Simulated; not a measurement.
# MnFeAs: which magnetic order is lowest

A self-consistent run ends on one state, which hangs on the start. Several orders of MnFeAs are therefore started and their energies compared.

Main program and level: unnamed code; LDA; plane-wave spin-polarised DFT, collinear, default PAW files, self-consistent single point.

In doubt: warnings of the run leave room for a lower electronic state (step 3), so energies may not be the lowest and differences between runs may mislead.

## Step 1: Starting point

The structure is tetragonal, space group P4/nmm (No. 129). Conventional cell: a = 3.743 Å, b = 3.743 Å, c = 5.995 Å, α = 90.00°, β = 90.00°, γ = 90.00°. Nearest to Mn lie 5 As at 2.50 to 2.68 Å and 4 Fe at 2.72 Å. Nearest to Fe lie 4 As at 2.41 Å and 4 Fe at 2.65 Å and 4 Mn at 2.72 Å. Nearest to As lie 4 Fe at 2.41 Å and 5 Mn at 2.50 to 2.68 Å. Farther neighbours are not listed.

## Step 2: Order 1, typed as ferro ++++

The density is converged from the given moments; the state reached depends on that start.

All moments start parallel, the simplest order.

Contents of input.yaml:

```yaml
crystal:
  lattice:
    - [3.7429, 0.0, 0.0]
    - [0.0, 3.7429, 0.0]
    - [0.0, 0.0, 5.9947]
  atoms:
    - { symbol: Mn, position: [0.0, 0.5, 0.3293], spin: 3.5 }
    - { symbol: Mn, position: [0.5, 0.0, 0.6707], spin: 3.5 }
    - { symbol: Fe, position: [0.0, 0.0, 0.0], spin: 2.8 }
    - { symbol: Fe, position: [0.5, 0.5, 0.0], spin: 2.8 }
    - { symbol: As, position: [0.0, 0.5, 0.746] }
    - { symbol: As, position: [0.5, 0.0, 0.254] }
magnetization:
  spin_polarized: true
kpoints:
  mp_grid: { grid: [10, 10, 6] }
hamiltonian:
  xc: lda
scf:
  occupations: { method: fermi_dirac, width: 0.1 }
  lower_state_search: "off"
checkpoint:
  write: ground.run
  compress: false
  write_wavefunctions: false
  write_every: 100000
```

Started as:

```sh
$ dft run input.yaml --threads 4 --pin off --max-ram 8192MiB --backend cpu --events-out ev --progress --plain --runs-dir out
```

Numbers of over 12 decimals in the logs are rounded to 6 here.

What it wrote:

```text
Engine: dft, aarch64-unknown-linux-gnu
Pseudopotentials: kind: paw
Pseudopotential: Mn, paw, valence charge 15, recommended cutoff 420 eV (normal), Mn.paw
Pseudopotential: Fe, paw, valence charge 16, recommended cutoff 420 eV (normal), Fe.paw
Pseudopotential: As, paw, valence charge 15, recommended cutoff 420 eV (normal), As.paw
Functional definition: SPW92
  exchange = slater_x
  correlation = pw_c
Crystal: 6 atoms, lattice volume = 83.982 Å³
Basis set: ecut = 420 eV, 1653 PW (Γ)
Bands: 63, of which v1, the nominal top of the filled ones, is band 46 counted from 1 (45 counted from 0)
Symmetry: 16 space group operations
Space group: P4/nmm (ITA 129), of the structure as read, at distance tolerance 4.4e-5 Å
Magnetic group: BNS 129.411 (UNI 1071), of the structure as read, at distance tolerance 4.4e-5 Å
k-points: 84 of 600
Non-local potential: Mn, projectors of the file, l = 0: 3, l = 1: 2, l = 2: 3, l = 3: 1
Non-local potential: Fe, projectors of the file, l = 0: 3, l = 1: 2, l = 2: 3, l = 3: 1
Non-local potential: As, projectors of the file, l = 0: 2, l = 1: 2, l = 2: 3, l = 3: 1
PAW form: soft (Blöchl's): semilocal exchange-correlation on the pseudo side does not see the compensation charge
PAW frozen core: Mn, regenerated for the run's functional, and the local potential with it (the file was generated under x = pbe(κ = 0.804, μ = 0.219515), c = pbe(β = 0.066725))
PAW frozen core: Fe, regenerated for the run's functional, and the local potential with it (the file was generated under x = pbe(κ = 0.804, μ = 0.219515), c = pbe(β = 0.066725))
PAW frozen core: As, regenerated for the run's functional, and the local potential with it (the file was generated under x = pbe(κ = 0.804, μ = 0.219515), c = pbe(β = 0.066725))
PAW one-centre angular grid: Mn, 590 points (default); XC on 64 Gauss nodes
PAW one-centre angular grid: Fe, 590 points (default); XC on 64 Gauss nodes
PAW one-centre angular grid: As, 590 points (default); XC on 64 Gauss nodes
Initial density: superposition of atomic densities (chi_scale 0.1, normalization cell)
Starting moments: Σ|m| = 12.6 μB on 4 of 6 sites
Initial wavefunctions: pseudopotential atomic-orbital guess
Functional: x = slater, c = lda
SCF iter   1: F=—  HF=-26070.924799 eV  |F-HF|=—  |Δ(HF+E_count)|=         —  Δρ=1.28e-1 (↑4.56e-2 ↓1.28e-1)  dr2=2.88e1  dr2_m=4.41e0  M=8.958 μB ∫|m|=9.560 μB  β_m=0.30  ethr=3.10e-3  ⟨swp⟩=5.2  Hψ=34224  notcnv=0  defer=34
preconditioner: auto → Kerker (q_TF=auto, 2.770 Å⁻¹)  [metal: Δε(μ)=0.004 eV  Ē_g=8.310 eV  σ=0.100 eV  W_gap=0.01  n_scr=36 (ndim 8)  ℏωp=25.6 eV  f_vac=0.000  D(μ)=5.06/eV (n_scr^D=46)]
spin=Collinear: Kerker preconditioning applied to the charge; magnetization (m = ρ↑ − ρ↓) channel mixes plain (no charge-response kernel on spin).
SCF iter   2: F=—  HF=-26071.908694 eV  |F-HF|=—  |Δ(HF+E_count)|=   9.84e-1  Δρ=1.22e-1 (↑1.22e-1 ↓1.17e-1)  dr2=4.18e1  dr2_m=1.36e0  M=8.865 μB ∫|m|=9.339 μB  β_m=0.30  ethr=3.10e-3  ⟨swp⟩=3.0  Hψ=23290  notcnv=0  defer=678
SCF iter   3: F=—  HF=-26070.411068 eV  |F-HF|=—  |Δ(HF+E_count)|=    1.50e0  Δρ=5.74e-2 (↑3.44e-2 ↓5.74e-2)  dr2=6.72e0  dr2_m=1.34e0  M=8.801 μB ∫|m|=9.414 μB  β_m=0.30  ethr=3.10e-3  ⟨swp⟩=3.1  Hψ=17386  notcnv=0  defer=692
SCF iter   4: F=—  HF=-26069.973540 eV  |F-HF|=—  |Δ(HF+E_count)|=   4.38e-1  Δρ=3.08e-2 (↑3.08e-2 ↓2.27e-2)  dr2=4.53e-1  dr2_m=5.19e-1  M=8.824 μB ∫|m|=9.417 μB  β_m=0.30  ethr=3.10e-3  ⟨swp⟩=2.1  Hψ=13492  notcnv=0  defer=651
SCF iter   5: F=—  HF=-26069.942086 eV  |F-HF|=—  |Δ(HF+E_count)|=   3.15e-2  Δρ=2.08e-2 (↑2.08e-2 ↓2.04e-2)  dr2=5.00e-2  dr2_m=3.15e-1  M=8.754 μB ∫|m|=9.344 μB  β_m=0.30  ethr=4.93e-4  ⟨swp⟩=2.1  Hψ=15562  notcnv=0  defer=645
SCF iter   6: F=—  HF=-26069.960185 eV  |F-HF|=—  |Δ(HF+E_count)|=   1.81e-2  Δρ=1.98e-2 (↑1.82e-2 ↓1.98e-2)  dr2=1.74e-2  dr2_m=2.75e-1  M=8.622 μB ∫|m|=9.223 μB  β_m=0.30  ethr=5.44e-5  ⟨swp⟩=2.0  Hψ=18210  notcnv=0  defer=645
SCF iter   7: F=—  HF=-26069.989588 eV  |F-HF|=—  |Δ(HF+E_count)|=   2.94e-2  Δρ=1.99e-2 (↑1.51e-2 ↓1.99e-2)  dr2=5.34e-2  dr2_m=2.32e-1  M=8.524 μB ∫|m|=9.128 μB  β_m=0.30  ethr=1.89e-5  ⟨swp⟩=1.5  Hψ=10834  notcnv=0  defer=645
SCF iter   8: F=—  HF=-26070.010089 eV  |F-HF|=—  |Δ(HF+E_count)|=   2.05e-2  Δρ=1.63e-2 (↑1.63e-2 ↓1.25e-2)  dr2=3.30e-2  dr2_m=1.57e-1  M=8.467 μB ∫|m|=9.061 μB  β_m=0.30  ethr=1.89e-5  ⟨swp⟩=2.1  Hψ=15116  notcnv=0  defer=645
SCF iter   9: F=—  HF=-26070.023955 eV  |F-HF|=—  |Δ(HF+E_count)|=   1.39e-2  Δρ=1.42e-2 (↑1.31e-2 ↓1.42e-2)  dr2=3.69e-3  dr2_m=1.44e-1  M=8.392 μB ∫|m|=8.983 μB  β_m=0.30  ethr=1.89e-5  ⟨swp⟩=1.3  Hψ=10848  notcnv=0  defer=635
SCF iter  10: F=—  HF=-26070.036651 eV  |F-HF|=—  |Δ(HF+E_count)|=   1.27e-2  Δρ=1.23e-2 (↑1.23e-2 ↓1.19e-2)  dr2=1.72e-4  dr2_m=1.13e-1  M=8.340 μB ∫|m|=8.922 μB  β_m=0.30  ethr=4.01e-6  ⟨swp⟩=2.1  Hψ=14961  notcnv=0  defer=610
[...]
spin-set hold released at iteration 15 (site moments' squared step at or under half its running peak, from the soft ceiling on): the magnetisation degrees of freedom join the quasi-Newton model from the next iteration; the mixer history was flushed
[...]
SCF iter  18: F=—  HF=-26070.077829 eV  |F-HF|=—  |Δ(HF+E_count)|=   1.49e-2  Δρ=6.03e-3 (↑6.03e-3 ↓4.83e-3)  dr2=1.09e-3  dr2_m=2.25e-2  M=8.117 μB ∫|m|=8.636 μB  β_m=0.06  ethr=1.87e-7  ⟨swp⟩=3.0  Hψ=23136  notcnv=0  defer=593
SCF iter  19: F=—  HF=-26070.081630 eV  |F-HF|=—  |Δ(HF+E_count)|=   3.80e-3  Δρ=4.60e-3 (↑4.60e-3 ↓3.89e-3)  dr2=7.81e-4  dr2_m=1.37e-2  M=8.080 μB ∫|m|=8.586 μB  β_m=0.27  ethr=1.87e-7  ⟨swp⟩=2.1  Hψ=16334  notcnv=0  defer=593
SCF iter  20: F=—  HF=-26070.087600 eV  |F-HF|=—  |Δ(HF+E_count)|=   5.97e-3  Δρ=1.26e-3 (↑1.26e-3 ↓8.12e-4)  dr2=2.99e-4  dr2_m=7.81e-4  M=7.953 μB ∫|m|=8.420 μB  β_m=0.66  ethr=1.87e-7  ⟨swp⟩=3.0  Hψ=20676  notcnv=0  defer=593
SCF iter  21: F=—  HF=-26070.088018 eV  |F-HF|=—  |Δ(HF+E_count)|=   4.18e-4  Δρ=5.62e-4 (↑5.62e-4 ↓2.00e-4)  dr2=2.21e-4  dr2_m=7.23e-5  M=7.918 μB ∫|m|=8.374 μB  β_m=0.83  ethr=1.87e-7  ⟨swp⟩=2.0  Hψ=17372  notcnv=0  defer=591
SCF iter  22: F=—  HF=-26070.088054 eV  |F-HF|=—  |Δ(HF+E_count)|=   3.57e-5  Δρ=3.35e-4 (↑2.99e-4 ↓3.35e-4)  dr2=4.96e-4  dr2_m=1.83e-6  M=7.897 μB ∫|m|=8.347 μB  β_m=0.74  ethr=1.87e-7  ⟨swp⟩=2.0  Hψ=14767  notcnv=0  defer=591
SCF iter  23: F=—  HF=-26070.088060 eV  |F-HF|=—  |Δ(HF+E_count)|=   5.98e-6  Δρ=4.34e-4 (↑3.35e-4 ↓4.34e-4)  dr2=7.10e-4  dr2_m=3.04e-6  M=7.898 μB ∫|m|=8.349 μB  β_m=0.47  ethr=1.87e-7  ⟨swp⟩=1.0  Hψ=9996  notcnv=0  defer=591
SCF iter  24: F=—  HF=-26070.088037 eV  |F-HF|=—  |Δ(HF+E_count)|=   2.24e-5  Δρ=1.09e-4 (↑8.36e-5 ↓1.09e-4)  dr2=5.07e-5  dr2_m=1.83e-7  M=7.901 μB ∫|m|=8.352 μB  β_m=0.25  ethr=1.87e-7  ⟨swp⟩=1.0  Hψ=9985  notcnv=0  defer=591
SCF iter  25: F=—  HF=-26070.088041 eV  |F-HF|=—  |Δ(HF+E_count)|=   3.21e-6  Δρ=1.28e-5 (↑1.15e-5 ↓1.28e-5)  dr2=7.50e-7  dr2_m=6.12e-8  M=7.901 μB ∫|m|=8.352 μB  β_m=0.62  ethr=5.51e-8  ⟨swp⟩=1.0  Hψ=10028  notcnv=0  defer=595
SCF iter  26: F=—  HF=-26070.088041 eV  |F-HF|=—  |Δ(HF+E_count)|=   7.67e-8  Δρ=1.04e-5 (↑5.38e-6 ↓1.04e-5)  dr2=1.65e-7  dr2_m=2.30e-8  M=7.901 μB ∫|m|=8.352 μB  β_m=0.81  ethr=8.15e-10  ⟨swp⟩=1.1  Hψ=10030  notcnv=0  defer=595
SCF iter  27: F=-26070.088041 eV  HF=-26070.088041 eV  |F-HF|=6.34e-9  |Δ(HF+E_count)|=  5.20e-10  Δρ=1.67e-6 (↑1.44e-6 ↓1.67e-6)  dr2=7.73e-9  dr2_m=4.43e-10  M=7.901 μB ∫|m|=8.353 μB  ethr=1.09e-10  ⟨swp⟩=2.5  Hψ=19910  notcnv=0
SCF 1 converged in 27 iterations: F = -26070.088041 eV  dr2 = 7.73e-9
  greatest PAW one-centre occupation: 1.003 electrons in one spin orbital (limit 2), on the Mn atom at site 1 (counted from 0), in its partial waves of l = 1
SCF converged after 27 iterations
Magnetization: 7.9014 μB (49.9507 up, 42.0493 down)
Absolute magnetization: 8.3515 μB (∫|ρ↑−ρ↓|, with the PAW one-centre terms)
Spin contamination: 0.2703 ħ² per cell (⟨S²⟩ above its minimum at these occupations)
Per-site moments (μB) at R_I (Å): [(3.073011, 1.030421), (3.073011, 1.030421), (0.795753, 0.995211), (0.795753, 0.995211), (-0.055245, 0.995211), (-0.055245, 0.995211)]
Free energy (F): -26070.088041 eV
Harris-Foulkes:  -26070.088041 eV  (|F-HF|=6.34e-9)
Internal energy: -26069.890427 eV  (E = F + TS)
E sigma→0 (E₀):  -26069.989234 eV
Entropy (-TS):   -0.197613 eV (-32.936 meV/atom)
Fermi energy:    15.681872 eV
--- Per-component energies (eV) ---
  E_band       = -1268.242872
  E_kinetic    = 1527.627034
  E_local      = -11630.246335  (includes V_loc(G=0)·N_el)
  E_nonlocal   = -381.394939
  E_hartree    = 5364.354053
  E_xc         = -617.862084
  E_vxc        = -753.004746  (∫ρ·V_xc dr)
  E_paw        = -8614.926960  (= ΣΔE_a)
  E_vpaw       = -759.928978  (= ΣTr[D̂ρ^β])
  E_aug_tail   = 0.001534  (compensation charges beyond the density's cutoff)
  E_ewald      = -11723.164168
  E_core_change = 5.721438  (= ΣΔE_core)
  E_smearing   = -0.197613  (= −TS)
  E_closure    = 0.000000  (closes the sum)
  Σ components = -26070.088041   (vs F -26070.088041, Δ=0.00e0)
```

Run time: 33 s. Hardware: 4 threads of Arm Neoverse V2, shared host; peak memory 0.86 GiB.

The column dr2 measures how far the density is from self-consistency, as an energy; F and HF (Harris–Foulkes) agree once it is small.

Site moment by atom:

| atom | site moment (μB) |
| --- | --- |
| Mn1 | 3.07 |
| Mn2 | 3.07 |
| Fe3 | 0.80 |
| Fe4 | 0.80 |
| As5 | -0.06 |
| As6 | -0.06 |

The run ends ferromagnetic, with moments up to 3.07 μB.

## Step 3: Order 2, typed as antiferro +−+−

Opposed moments come next; the k mesh has the same density, so that energies compare.

input.yaml, the sections that differ from step 2:

```yaml
crystal:
  lattice:
    - [3.7429, 0.0, 0.0]
    - [0.0, 3.7429, 0.0]
    - [0.0, 0.0, 5.9947]
  atoms:
    - { symbol: Mn, position: [0.0, 0.5, 0.3293], spin: 3.5 }
    - { symbol: Mn, position: [0.5, 0.0, 0.6707], spin: -3.5 }
    - { symbol: Fe, position: [0.0, 0.0, 0.0], spin: 2.8 }
    - { symbol: Fe, position: [0.5, 0.5, 0.0], spin: -2.8 }
    - { symbol: As, position: [0.0, 0.5, 0.746] }
    - { symbol: As, position: [0.5, 0.0, 0.254] }
# magnetization, kpoints, hamiltonian, scf, checkpoint: as in step 2
```

What it wrote:

```text
[...]
Crystal: 6 atoms, lattice volume = 83.982 Å³
Basis set: ecut = 420 eV, 1653 PW (Γ)
Bands: 63, of which v1, the nominal top of the filled ones, is band 46 counted from 1 (45 counted from 0)
Symmetry: 4 space group operations
[...]
k-points: 144 of 600 (time reversal used)
[...]
Starting moments: Σ|m| = 12.6 μB on 4 of 6 sites
Starting magnetic order: antiferromagnet; an inversion exchanges its spin sublattices: spin-degenerate at every k-point
[...]
SCF iter   1: F=—  HF=-26071.026238 eV  |F-HF|=—  |Δ(HF+E_count)|=         —  Δρ=9.12e-2 (↑9.12e-2 ↓9.12e-2)  dr2=2.42e1  dr2_m=4.15e0  M=-0.000 μB ∫|m|=9.928 μB  β_m=0.30  ethr=3.10e-3  ⟨swp⟩=5.0  Hψ=58728  notcnv=0  defer=148
[...]
SCF iter  13: F=—  HF=-26070.069158 eV  |F-HF|=—  |Δ(HF+E_count)|=   7.64e-3  Δρ=1.00e-2 (↑9.97e-3 ↓1.00e-2)  dr2=3.99e-4  dr2_m=7.68e-2  M=-0.002 μB ∫|m|=8.997 μB  β_m=0.30  ethr=2.07e-6  ⟨swp⟩=2.0  Hψ=20846  notcnv=0  defer=808
[...]
spin-set hold released at iteration 13 (site moments contracting): the magnetisation degrees of freedom join the quasi-Newton model from the next iteration; the mixer history was flushed
SCF iter  14: F=—  HF=-26070.075802 eV  |F-HF|=—  |Δ(HF+E_count)|=   6.64e-3  Δρ=9.46e-3 (↑9.46e-3 ↓9.32e-3)  dr2=2.60e-4  dr2_m=6.78e-2  M=-0.000 μB ∫|m|=8.924 μB  β_m=0.16  ethr=4.33e-7  ⟨swp⟩=2.0  Hψ=29935  notcnv=0  defer=808
[...]
SCF iter  36: F=-26070.143516 eV  HF=-26070.143516 eV  |F-HF|=3.76e-8  |Δ(HF+E_count)|=   9.87e-8  Δρ=5.18e-6 (↑5.18e-6 ↓2.54e-6)  dr2=3.96e-8  dr2_m=5.58e-9  M=-0.001 μB ∫|m|=7.004 μB  ethr=1.49e-11  ⟨swp⟩=1.0  Hψ=52833  notcnv=0
The SCF converged. Along the directions that its mixing steps explored, a Ritz value of the dielectric operator 1 − χ₀K read negative at each of the last 4 readings (its real part and the size of its imaginary part sum to between -0.075 and -0.069).
SCF 1 converged in 36 iterations: F = -26070.143516 eV  dr2 = 3.96e-8
[...]
No search for a lower state was made along the close's negative reading: the deck asks for none (scf.lower_state_search: off) (following: asked_to_warn; scf.lower_state_search in the input reference).
SCF converged after 36 iterations
Magnetization: -0.0012 μB (45.9994 up, 46.0006 down)
Absolute magnetization: 7.1155 μB (∫|ρ↑−ρ↓|, with the PAW one-centre terms)
[...]
Per-site moments (μB) at R_I (Å): [(3.075772, 1.030421), (-3.075826, 1.030421), (-0.00059708, 0.995211), (-0.000529572, 0.995211), (-0.00553064, 0.995211), (0.00555106, 0.995211)]
Free energy (F): -26070.143516 eV
[...]
Internal energy: -26069.902870 eV  (E = F + TS)
E sigma→0 (E₀):  -26070.023193 eV
Entropy (-TS):   -0.240646 eV (-40.108 meV/atom)
Fermi energy:    15.814604 eV
[...]
```

It took 2.1 min on 4 threads; peak memory 1.3 GiB; 8.3 min of CPU time.

Site moment by atom:

| atom | site moment (μB) |
| --- | --- |
| Mn1 | 3.08 |
| Mn2 | -3.08 |
| Fe3 | 0.00 |
| Fe4 | 0.00 |
| As5 | -0.01 |
| As6 | 0.01 |

The run ends antiferromagnetic, with moments up to 3.08 μB; some typed moments fell under 0.15 μB, 9.25 meV an atom below the first run in free energy.

## Step 4: Run 3 (antiferro q=(0,1/2,1/2) +−+−−++−)

Wavevectors q are in fractions of the reciprocal vectors of the first cell as typed.

This order needs a doubled cell of 12 atoms.

input.yaml, the sections that differ from step 3:

```yaml
crystal:
  lattice:
    - [3.7429, 0.0, 0.0]
    - [0.0, 7.4858, 0.0]
    - [0.0, 3.7429, 5.9947]
  atoms:
    - { symbol: Mn, position: [0.0, 0.08535, 0.3293], spin: 3.5 }
    - { symbol: Mn, position: [0.0, 0.58535, 0.3293], spin: -3.5 }
    - { symbol: Mn, position: [0.5, 0.66465, 0.6707], spin: 3.5 }
    - { symbol: Mn, position: [0.5, 0.16465, 0.6707], spin: -3.5 }
    - { symbol: Fe, position: [0.0, 0.0, 0.0], spin: -2.8 }
    - { symbol: Fe, position: [0.0, 0.5, 0.0], spin: 2.8 }
    - { symbol: Fe, position: [0.5, 0.25, 0.0], spin: 2.8 }
    - { symbol: Fe, position: [0.5, 0.75, 0.0], spin: -2.8 }
    - { symbol: As, position: [0.0, 0.877, 0.746] }
    - { symbol: As, position: [0.0, 0.377, 0.746] }
    - { symbol: As, position: [0.5, 0.873, 0.254] }
    - { symbol: As, position: [0.5, 0.373, 0.254] }
kpoints:
  mp_grid: { grid: [9, 5, 6] }
# magnetization, hamiltonian, scf, checkpoint: as in step 3
```

What it wrote:

```text
[...]
Crystal: 12 atoms, lattice volume = 167.963 Å³
Basis set: ecut = 420 eV, 3305 PW (Γ)
Bands: 126, of which v1, the nominal top of the filled ones, is band 92 counted from 1 (91 counted from 0)
Symmetry: 4 space group operations
[...]
k-points: 80 of 270
[...]
Starting moments: Σ|m| = 25.2 μB on 8 of 12 sites
[...]
Free energy (F): -52140.131061 eV
[...]
Internal energy: -52139.678902 eV  (E = F + TS)
E sigma→0 (E₀):  -52139.904982 eV
Entropy (-TS):   -0.452159 eV (-37.680 meV/atom)
Fermi energy:    15.791547 eV
[...]
[key lines of the parts left out:]
SCF converged after 35 iterations
Magnetization: 0.0000 μB (92.0000 up, 92.0000 down)
```

It took 1.7 min on 4 threads; peak memory 2.1 GiB.

Site moment by atom:

| atom | site moment (μB) |
| --- | --- |
| Mn1 | 3.09 |
| Mn2 | -3.09 |
| Mn3 | 3.09 |
| Mn4 | -3.09 |
| Fe5 | 0.54 |
| Fe6 | -0.54 |
| Fe7 | -0.54 |
| Fe8 | 0.54 |
| As9 | -0.02 |
| As10 | 0.02 |
| As11 | -0.02 |
| As12 | 0.02 |

The run ends antiferromagnetic, with moments up to 3.09 μB; some typed moments turned over, 3.75 meV an atom above the first run in free energy.

(Continued in part 2 of 2.)

[Logs and program files are shortened in this print: banners, set-up blocks, solver, clock and traceback lines can be left out without a mark of their own.]

[Logs are printed without paths, hosts, clocks, repeated set-up lines and the standing remarks that a program may print on its own settings, such as how far it seeks lower states.]

[Hosts, paths, dates, database ids (printed as entryN), source tags and the programs' standing remarks are cut or masked in the printed files.]

[Where a cell is said to come from a database of computed structures, the database is the Materials Project.]
